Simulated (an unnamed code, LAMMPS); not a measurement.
# A ladder of settings on glassy 79SiO2-5MgO-5Li2O-5ZnO-7MnO (mol %) (119 atoms)

Aim: see how far forces, energy, pressure and gap of glassy 79SiO2-5MgO-5Li2O-5ZnO-7MnO (mol %) (119 atoms) move when the settings change, and what each change costs. A setting counts as converged where the r.m.s. difference of forces stays under 1 % of the r.m.s. force.

Method: Kohn-Sham DFT, PBE, PAW (set soft_2), plane waves, in the unnamed code.

## 1. Starting point

The cell holds 119 atoms: 33 Si, 2 Mg, 4 Li, 2 Zn, 3 Mn and 75 O. Cell: a = 11.663 Å, b = 11.663 Å, c = 11.663 Å, α = 90.0°, β = 90.0°, γ = 90.0°. 119 atoms (33 Si, 2 Mg, 4 Li, 2 Zn, 3 Mn, 75 O) placed at random at 2.46 g/cm³, melted at 4000 K for 10 ps at fixed volume with the Morse and Coulomb pair potential with partial charges (Pedone, Malavasi, Menziani, Cormack and Segre, J. Phys. Chem. B 110, 11780 (2006)). Quenched from 4000 K to 300 K at 50 K/ps and fixed volume, held 10 ps at zero pressure, then minimised at fixed cell.

What the set-up can't give: The quench rate of 50 K/ps far exceeds what a furnace or splat quench reaches, so expect more defects and frozen-in strain than in a real sample. The network of bonds at the start is that of the classical potential that made the cell, and needn't be the one that DFT or experiment would give. Without a Hubbard term or exact exchange, open shells on Mn are likely too delocalised. Only the Γ point is sampled in the main run, in a cell whose shortest periodic width is 12 Å.

## 2. The classical run that made the cell

A classical potential makes the cell.

This step: classical MD, Morse and Coulomb pair potential with partial charges (Pedone, Malavasi, Menziani, Cormack and Segre, J. Phys. Chem. B 110, 11780 (2006)) (LAMMPS 22 Jul 2025 - Update 4).

Input file in.lmp:

```
# melt-quench of Si33Mg2Li4Zn2Mn3O75
units metal
atom_style charge
boundary p p p
region box block 0 11.9051 0 11.9051 0 11.9051
create_box 6 box
mass 1 28.0850   # Si
mass 2 24.3050   # Mg
mass 3 6.9400   # Li
mass 4 65.3800   # Zn
mass 5 54.9380   # Mn
mass 6 15.9990   # O
create_atoms 1 random 33 655265 NULL overlap 1.5 maxtry 2000
create_atoms 2 random 2 655272 NULL overlap 1.5 maxtry 2000
create_atoms 3 random 4 655279 NULL overlap 1.5 maxtry 2000
create_atoms 4 random 2 655286 NULL overlap 1.5 maxtry 2000
create_atoms 5 random 3 655293 NULL overlap 1.5 maxtry 2000
create_atoms 6 random 75 655300 NULL overlap 1.5 maxtry 2000
pair_style hybrid/overlay pedone 5.5 coul/long 8.0
pair_coeff * * coul/long
pair_coeff 1 6 pedone 0.340554 2.006700 2.100000 1   # Si-O
pair_coeff 2 6 pedone 0.038908 2.281000 2.586153 5   # Mg-O
pair_coeff 3 6 pedone 0.001114 3.429506 2.681360 1   # Li-O
pair_coeff 4 6 pedone 0.001221 3.150679 2.851850 1   # Zn-O
pair_coeff 5 6 pedone 0.029658 1.997543 2.852075 3   # Mn-O
pair_coeff 6 6 pedone 0.042395 1.379316 3.618701 22   # O-O
set type 1 charge 2.4
set type 2 charge 1.2
set type 3 charge 0.6
set type 4 charge 1.2
set type 5 charge 1.2
set type 6 charge -1.2
kspace_style pppm 1.0e-4
neigh_modify delay 0 every 1 check yes
# [... 22 lines left out ...]
thermo 1666
fix md all npt temp 300 300 0.2 iso 0 0 2
run 5000 post no
unfix md
thermo 100
min_style cg
minimize 0 1e-3 2000 20000
write_dump all custom glass.dump id type xs ys zs modify sort id
```

Run with:

```bash
> lmp -in in.lmp -log none -nocite
```

Numbers of over 12 decimals in the logs are rounded to 6 here.

The log of the run:

```text
LAMMPS (22 Jul 2025 - Update 4)
Created orthogonal box = (0 0 0) to (11.9051 11.9051 11.9051)
Created 33 atoms
Created 2 atoms
Created 4 atoms
Created 2 atoms
Created 3 atoms
Created 75 atoms
PPPM initialization ...
  G vector (1/distance) = 0.37421782
  grid = 12 12 12
  estimated relative force accuracy = 8.843969e-05
   Step          Time           Temp          PotEng         Press         Density
         0   0              0             -3.5379181      481307.32      2.4590056
        90   0.18           0             -15.75389      -24895.568      2.4590056
Minimization stats:
  Stopping criterion = energy tolerance
  Energy initial, next-to-last, final =
     -3.53791811724215  -15.7525850809555  -15.7538895990767
  Force two-norm initial, final = 346.63798 2.7796164
  Iterations, force evaluations = 90 109
   Step          Time           Temp          PotEng         Press         Density
[... 12 lines left out ...]
[... 1 line left out ...]
   Step          Time           Temp          PotEng         Press         Density
[... 12 lines left out ...]
   Step          Time           Temp          PotEng         Press         Density
[... 3 lines left out ...]
     46648   93.296         293.00094     -15.88132       2048.2306      2.6137072
     48000   96             278.41311     -15.878689     -3460.6971      2.6151929
   Step          Time           Temp          PotEng         Press         Density
     48000   96             278.41311     -15.878695     -3464.5193      2.6151929
     48019   96.038         278.41311     -15.918388     -911.00475      2.6151929
Minimization stats:
  Stopping criterion = linesearch alpha is zero
  Energy initial, next-to-last, final =
      -15.878694939135  -15.9183878290178  -15.9183878290178
  Force two-norm initial, final = 15.283876 0.61220076
  Iterations, force evaluations = 19 69
```

## 3. Plane-wave single point

The first run fixes the reference, at a cutoff of 420 eV.

Input file input.yaml:

```yaml
crystal:
  lattice:
    - [11.66322, 0.0, 0.0]
    - [0.0, 11.66322, 0.0]
    - [0.0, 0.0, 11.66322]
  atoms:
    - { symbol: Si, position: [0.37057, 0.56504, 0.72538] }
    - { symbol: Si, position: [0.73744, 0.28498, 0.2296] }
    - { symbol: Si, position: [0.37068, 0.28566, 0.06326] }
    - { symbol: Si, position: [0.8408, 0.98954, 0.60031] }
    - { symbol: Si, position: [0.41257, 0.53929, 0.47542] }
    - { symbol: Si, position: [0.5481, 0.74922, 0.68574] }
    - { symbol: Si, position: [0.03344, 0.9528, 0.76709] }
    - { symbol: Si, position: [0.63419, 0.61556, 0.0802] }
    - { symbol: Si, position: [0.83901, 0.73761, 0.49187] }
    - { symbol: Si, position: [0.07287, 0.61517, 0.53748] }
    - { symbol: Si, position: [0.96617, 0.0291, 0.19303] }
    - { symbol: Si, position: [0.12926, 0.17688, 0.06505] }
    - { symbol: Si, position: [0.05392, 0.29734, 0.83894] }
    - { symbol: Si, position: [0.46371, 0.92502, 0.19117] }
    - { symbol: Si, position: [0.21932, 0.12242, 0.70973] }
    - { symbol: Si, position: [0.20952, 0.44341, 0.36816] }
    - { symbol: Si, position: [0.06522, 0.80151, 0.09566] }
    - { symbol: Si, position: [0.52074, 0.43876, 0.90788] }
    - { symbol: Si, position: [0.6795, 0.87856, 0.063] }
    - { symbol: Si, position: [0.26764, 0.93425, 0.01424] }
    - { symbol: Si, position: [0.88845, 0.14719, 0.4066] }
    - { symbol: Si, position: [0.84716, 0.04091, 0.94791] }
    - { symbol: Si, position: [0.1609, 0.53939, 0.88959] }
    - { symbol: Si, position: [0.42184, 0.08473, 0.87395] }
    - { symbol: Si, position: [0.96228, 0.72244, 0.87469] }
    - { symbol: Si, position: [0.61349, 0.99332, 0.73236] }
    - { symbol: Si, position: [0.15193, 0.1908, 0.44971] }
    - { symbol: Si, position: [0.55907, 0.13391, 0.50666] }
    - { symbol: Si, position: [0.11879, 0.5529, 0.14325] }
    - { symbol: Si, position: [0.86179, 0.47812, 0.0778] }
    - { symbol: Si, position: [0.76588, 0.61995, 0.73158] }
    - { symbol: Si, position: [0.90814, 0.42177, 0.65062] }
    - { symbol: Si, position: [0.34434, 0.04732, 0.38648] }
    - { symbol: Mg, position: [0.49706, 0.43859, 0.26822] }
    - { symbol: Mg, position: [0.53539, 0.17553, 0.25825] }
    - { symbol: Li, position: [0.77491, 0.33977, 0.84164] }
    - { symbol: Li, position: [0.87739, 0.26408, 0.01493] }
    - { symbol: Li, position: [0.80886, 0.71579, 0.22052] }
    - { symbol: Li, position: [0.56703, 0.31529, 0.70771] }
    - { symbol: Zn, position: [0.28911, 0.78427, 0.51214] }
    - { symbol: Zn, position: [0.63461, 0.18978, 0.96919] }
    - { symbol: Mn, position: [0.70526, 0.91932, 0.34267], spin: 5.0 }
    - { symbol: Mn, position: [0.68271, 0.39465, 0.47694], spin: 5.0 }
    - { symbol: Mn, position: [0.5674, 0.70662, 0.38592], spin: -5.0 }
    - { symbol: O, position: [0.7619, 0.72057, 0.38235] }
    - { symbol: O, position: [0.96284, 0.76893, 0.00708] }
    - { symbol: O, position: [0.35876, 0.97146, 0.918] }
    - { symbol: O, position: [0.26284, 0.56844, 0.80554] }
    - { symbol: O, position: [0.84177, 0.67856, 0.8297] }
    - { symbol: O, position: [0.00868, 0.82189, 0.79239] }
    - { symbol: O, position: [0.86412, 0.42504, 0.95564] }
    - { symbol: O, position: [0.82597, 0.09688, 0.51769] }
    - { symbol: O, position: [0.00628, 0.52123, 0.62424] }
    - { symbol: O, position: [0.52988, 0.84789, 0.27774] }
    - { symbol: O, position: [0.04129, 0.23337, 0.96806] }
    - { symbol: O, position: [0.82283, 0.23061, 0.32193] }
    - { symbol: O, position: [0.63622, 0.6549, 0.74045] }
    - { symbol: O, position: [0.56483, 0.95634, 0.09643] }
    - { symbol: O, position: [0.16919, 0.84075, 0.00883] }
    - { symbol: O, position: [0.14278, 0.21281, 0.77857] }
    - { symbol: O, position: [0.34974, 0.45882, 0.37874] }
    - { symbol: O, position: [0.80365, 0.67514, 0.60941] }
    - { symbol: O, position: [0.57819, 0.77309, 0.55748] }
    - { symbol: O, position: [0.18026, 0.3197, 0.4149] }
    - { symbol: O, position: [0.88983, 0.05393, 0.08019] }
    - { symbol: O, position: [0.96866, 0.68839, 0.47548] }
    - { symbol: O, position: [0.19947, 0.15211, 0.57745] }
    - { symbol: O, position: [0.77245, 0.5833, 0.09957] }
    - { symbol: O, position: [0.38279, 0.66535, 0.44132] }
    - { symbol: O, position: [0.15992, 0.00088, 0.75033] }
    - { symbol: O, position: [0.90446, 0.03606, 0.31361] }
    - { symbol: O, position: [0.95674, 0.32676, 0.74251] }
    - { symbol: O, position: [0.74908, 0.94068, 0.96006] }
    - { symbol: O, position: [0.05326, 0.62215, 0.87527] }
    - { symbol: O, position: [0.82895, 0.87593, 0.52125] }
    - { symbol: O, position: [0.10123, 0.6899, 0.16598] }
    - { symbol: O, position: [0.41659, 0.39167, 0.98911] }
    - { symbol: O, position: [0.54607, 0.51945, 0.46439] }
    [... 35 atom lines left out ...]
    - { symbol: O, position: [0.14162, 0.53424, 0.44693] }
    - { symbol: O, position: [0.59562, 0.25495, 0.55451] }
    - { symbol: O, position: [0.78996, 0.15884, 0.91377] }
    - { symbol: O, position: [0.19356, 0.05609, 0.02945] }
    - { symbol: O, position: [0.95828, 0.01133, 0.87262] }
    - { symbol: O, position: [0.16186, 0.70252, 0.5857] }
magnetization:
  spin_polarized: true
kpoints:
  mp_grid: { grid: [1, 1, 1] }
hamiltonian:
  xc: pbe
scf:
  occupations: { method: gaussian, width: 0.025 }
output:
  forces: true
  stress: true
  populations: true
  dos:
    method: { smearing: { sigma: 0.08 } }
    de: 0.1
    projected: { site_lists: { Li: [Li], Mg: [Mg], Mn: [Mn], O: [O], Si: [Si] } }
  eigenvalues: true
  write_density: true
  write_potential: true
  volumetric_format: npy
```

Run with:

```bash
> dft run input.yaml --threads 8 --pin off --max-ram 15872MiB --backend cpu --events-out ev --progress --plain --runs-dir out
```

The log of the run:

```text
Engine: dft, aarch64-unknown-linux-gnu
Pseudopotentials: kind: paw
Pseudopotential: Si, paw, valence charge 4, recommended cutoff 420 eV (normal), Si.paw
Pseudopotential: Mg, paw, valence charge 10, recommended cutoff 420 eV (normal), Mg.paw
Pseudopotential: Li, paw, valence charge 3, recommended cutoff 420 eV (normal), Li.paw
Pseudopotential: Zn, paw, valence charge 12, recommended cutoff 420 eV (normal), Zn.paw
Pseudopotential: Mn, paw, valence charge 15, recommended cutoff 420 eV (normal), Mn.paw
Pseudopotential: O, paw, valence charge 6, recommended cutoff 420 eV (normal), O.paw
Functional definition: PBE
  parameter kappa = 0.804
  parameter beta = 0.066725
  exchange = pbe_x(kappa = kappa, mu = beta*pi^2/3)
  correlation = pbe_c(beta = beta)
Crystal: 119 atoms, lattice volume = 1586.556 Å³
Basis set: ecut = 420 eV, 31103 PW (Γ), exchange–correlation on 160×160×160 points (8 copies of the dense FFT grid, shifted against one another)
Bands: 468, of which v1, the nominal top of the filled ones, is band 342 counted from 1 (341 counted from 0)
Symmetry: 1 space group operations
Space group: P1 (ITA 1), of the structure as read, at distance tolerance 1.2e-4 Å
Magnetic group: BNS 1.1 (UNI 1), of the structure as read, at distance tolerance 1.2e-4 Å
k-points: 1
Non-local potential: Si, projectors of the file, l = 0: 2, l = 1: 2, l = 2: 2
Non-local potential: Mg, projectors of the file, l = 0: 3, l = 1: 2, l = 2: 1
Non-local potential: Li, projectors of the file, l = 0: 3, l = 1: 2, l = 2: 1
Non-local potential: Zn, projectors of the file, l = 0: 2, l = 1: 2, l = 2: 3, l = 3: 1
Non-local potential: Mn, projectors of the file, l = 0: 3, l = 1: 2, l = 2: 3, l = 3: 1
Non-local potential: O, projectors of the file, l = 0: 2, l = 1: 2, l = 2: 1
PAW form: soft (Blöchl's): semilocal exchange-correlation on the pseudo side does not see the compensation charge
PAW one-centre angular grid: Si, 110 points (default); XC on 64 Gauss nodes
PAW one-centre angular grid: Mg, 110 points (default); XC on 64 Gauss nodes
PAW one-centre angular grid: Li, 110 points (default); XC on 64 Gauss nodes
PAW one-centre angular grid: Zn, 590 points (default); XC on 64 Gauss nodes
PAW one-centre angular grid: Mn, 590 points (default); XC on 64 Gauss nodes
PAW one-centre angular grid: O, 110 points (default); XC on 64 Gauss nodes
Initial density: superposition of atomic densities (chi_scale 0.1, normalization cell, long waves of neutral atoms (reshape's long-wave potential 2.04 eV rms, cloud 2.07 Å wide))
Starting moments: Σ|m| = 15 μB on 3 of 119 sites
Initial wavefunctions: pseudopotential atomic-orbital guess
Functional: x = pbe(κ = 0.804, μ = 0.219515), c = pbe(β = 0.066725)
SCF iter   1: F=—  HF=-86753.587497 eV  |F-HF|=—  |Δ(HF+E_count)|=         —  Δρ=1.58e-1 (↑1.16e-1 ↓1.58e-1)  dr2=1.14e3  dr2_m=7.91e1  M=0.016 μB ∫|m|=2.636 μB  β_m=0.30  ethr=3.10e-3  ⟨swp⟩=5.0  Hψ=3743  notcnv=0  defer=209
preconditioner: auto → Resta (q_TF=auto, 2.371 Å⁻¹)  ε∞=3.0  [insulator: Δε(μ)=0.044 eV  Ē_g=16.659 eV  σ=0.025 eV  W_gap=0.53  n_scr=364 (ndim 8)  ℏωp=23.5 eV  f_vac=0.094  D(μ)=62.85/eV (n_scr^D=484)  ε∞_Penn≈3.0]
spin=Collinear: Resta preconditioning applied to the charge; magnetization (m = ρ↑ − ρ↓) channel mixes plain (no charge-response kernel on spin).
SCF iter   2: F=—  HF=-86764.104308 eV  |F-HF|=—  |Δ(HF+E_count)|=    1.05e1  Δρ=1.35e-1 (↑1.35e-1 ↓1.05e-1)  dr2=1.19e3  dr2_m=4.61e1  M=0.596 μB ∫|m|=0.978 μB  β_m=0.30  ethr=3.10e-3  ⟨swp⟩=4.0  Hψ=2456  notcnv=0  defer=236
SCF iter   3: F=—  HF=-86660.707041 eV  |F-HF|=—  |Δ(HF+E_count)|=    1.03e2  Δρ=4.47e-2 (↑4.02e-2 ↓4.47e-2)  dr2=5.11e1  dr2_m=1.51e1  M=5.000 μB ∫|m|=14.328 μB  β_m=1.00  ethr=3.10e-3  ⟨swp⟩=4.0  Hψ=1819  notcnv=0  defer=237
[...]
SCF iter  13: F=—  HF=-86652.446637 eV  |F-HF|=—  |Δ(HF+E_count)|=   8.96e-4  Δρ=9.69e-6 (↑8.90e-6 ↓9.69e-6)  dr2=4.80e-6  dr2_m=3.53e-8  M=5.000 μB ∫|m|=14.787 μB  β_m=0.69  ethr=3.82e-9  ⟨swp⟩=2.0  Hψ=1614  notcnv=0  defer=242
SCF iter  14: F=—  HF=-86652.446639 eV  |F-HF|=—  |Δ(HF+E_count)|=   1.56e-6  Δρ=3.88e-6 (↑3.73e-6 ↓3.88e-6)  dr2=9.02e-7  dr2_m=5.27e-9  M=5.000 μB ∫|m|=14.787 μB  β_m=0.82  ethr=7.03e-10  ⟨swp⟩=2.0  Hψ=1374  notcnv=0  defer=242
SCF iter  15: F=—  HF=-86652.446639 eV  |F-HF|=—  |Δ(HF+E_count)|=   8.97e-7  Δρ=2.29e-6 (↑2.21e-6 ↓2.29e-6)  dr2=2.83e-7  dr2_m=1.95e-9  M=5.000 μB ∫|m|=14.787 μB  β_m=0.74  ethr=1.32e-10  ⟨swp⟩=2.0  Hψ=1375  notcnv=0  defer=242
SCF iter  16: F=-86652.446639 eV  HF=-86652.446639 eV  |F-HF|=3.80e-8  |Δ(HF+E_count)|=   4.25e-8  Δρ=1.10e-6 (↑1.10e-6 ↓1.05e-6)  dr2=6.01e-8  dr2_m=5.63e-10  M=5.000 μB ∫|m|=14.787 μB  ethr=1.46e-11  ⟨swp⟩=20.0  Hψ=8555  notcnv=0
SCF 1 converged in 16 iterations: F = -86652.446639 eV  dr2 = 6.01e-8
[...]
WARN: The input density's exchange-correlation potential varies sharply where the density is thin. Do not read a vacuum level from v_tot or v_xc, or from such a field of the output density. On a cell that repeats whose density bears no net charge and no dipole along the vacuum's axis use v_es (v_loc + v_h of the components); [...]
SCF converged after 16 iterations
Magnetization: 5.0000 μB (344.0000 up, 339.0000 down)
Absolute magnetization: 14.7898 μB (∫|ρ↑−ρ↓|, with the PAW one-centre terms)
Spin contamination: 4.9731 ħ² per cell (⟨S²⟩ above its minimum at these occupations)
Per-site moments (μB) at R_I (Å): [(-3.652854971281064e-5, 0.646243), (0.000739768, 0.656642), (2.062027834283581e-5, 0.647031), (4.9533648335994376e-5, 0.651245), (0.000813352, 0.644411), [...]
Free energy (F): -86652.446639 eV
Harris-Foulkes:  -86652.446639 eV  (|F-HF|=3.80e-8)
Internal energy: -86652.446639 eV  (E = F + TS)
E sigma→0 (E₀):  -86652.446639 eV
Fermi energy:    5.862796 eV
--- Per-component energies (eV) ---
  E_band       = -4772.615215
  E_kinetic    = 16291.792401
  E_local      = -60977.166462  (includes V_loc(G=0)·N_el)
  E_nonlocal   = 6474.117229
  E_hartree    = 23744.509734
  E_xc         = -8119.287068
  E_vxc        = -9338.886102  (∫ρ·V_xc dr)
  E_paw        = -37122.584963  (= ΣΔE_a)
  E_vpaw       = -4711.666161  (= ΣTr[D̂ρ^β])
  E_aug_tail   = 0.192304  (compensation charges beyond the density's cutoff)
  E_ewald      = -26944.019814
  E_smearing   = -0.000000  (= −TS)
  E_closure    = -0.000000  (closes the sum)
  Σ components = -86652.446639   (vs F -86652.446639, Δ=0.00e0)
--- Forces (eV/Å), atoms counted from 1 ---
  atom   1  Si     1.58826401     0.02075169    -0.66979231
  atom   2  Si    -0.18751171     0.12762830    -1.34133360
  atom   3  Si     0.75626432    -1.09459436    -1.48376516
  atom   4  Si    -0.31982263    -1.41637710     0.43056935
  atom   5  Si    -0.43342425     0.66397562     1.04342618
  atom   6  Si     1.34370140    -0.62177429    -1.53130922
  atom   7  Si    -1.93543758     0.65713372     1.01219920
  atom   8  Si     0.21577503    -0.69032108     0.31354958
  atom   9  Si     0.94282805    -0.59908174     2.03109019
  atom  10  Si    -1.52908270    -0.86056180    -0.02666029
  atom  11  Si     0.64553489     0.97919835    -2.37423214
  atom  12  Si     0.74602970    -1.90410760    -1.42750001
  atom  13  Si     0.88321607    -0.10867454     0.19703712
  atom  14  Si     0.41434964     0.29279465    -0.70350879
[...]
atom 118  O      0.63985537     0.30548917    -0.26258752
  atom 119  O      1.64516112     1.49679738     0.81779209
  max |Σ_I F_I| component: 5.32e-5 eV/Å
--- Stress (GPa, compression-positive) ---
        4.780194       0.615825       0.718878
        0.615825       5.281679       0.956472
        0.718881       0.956474       4.290666
  P = ⅓ Tr σ = 4.7842 GPa (47.842 kbar)
--- Band table (eV) ---
  k-point 0 ↑: bands = ["-76.5797", "-76.3777", "-70.7248", "-70.6788", [... 452 levels ...], "13.8454", "13.8811", "13.8955", "13.9098", "13.9573", "14.0029", "14.0287", "14.0323", "14.0876", "14.1383", "14.1470", "14.2254"]
  k-point 0 ↓: bands = ["-75.6295", "-71.6183", "-71.4491", "-70.7247", [... 452 levels ...], "13.8482", "13.8998", "13.9113", "13.9512", "14.0154", "14.0211", "14.0634", "14.0954", "14.1215", "14.1617", "14.1790", "14.2205"]
--- Löwdin populations: 119 sites ---
  site symbol       q [e]    m [muB]
     0     Si      2.1852    -0.0000
     1     Si      2.3270     0.0027
     2     Si      2.2585     0.0001
[...]
118      O      6.9583    -0.0007
  spilling = 0.012144 (of n_electrons = 683.000000)
```

The job ended after 47 s (8 threads of Arm Neoverse V2, shared host; peak memory 4.1 GiB; 6 min of CPU time).

The program notes that the stability of the SCF solution was not settled and the exchange-correlation potential is rough where the density is thin.

The run gave:

```yaml
free_energy: -86652.4466 eV
free_energy_per_atom: -728.1718 eV/atom
scf_cycles: 16
pressure: 4.784 GPa
r_m_s_force_component: 0.9332 eV/Å
longest_force: 2.984 eV/Å
fermi_energy: 5.863 eV
spacing_of_highest_filled_and_lowest_empty_level: 1.974 eV
total_moment: 5 μB
absolute_moment: 14.79 μB
spilling_of_the_projection: 0.01214
```

The r.m.s. force component of 0.93 eV/Å and the pressure of 4.8 GPa set the scale for the differences below.

(Part 1 of 4 ends here.)

[Logs are printed without paths, hosts, clocks, repeated set-up lines and the standing remarks that a program may print on its own settings, such as how far it seeks lower states.]

[Hosts, paths, dates, database ids (printed as entryN), source tags and the programs' standing remarks are cut or masked in the printed files.]
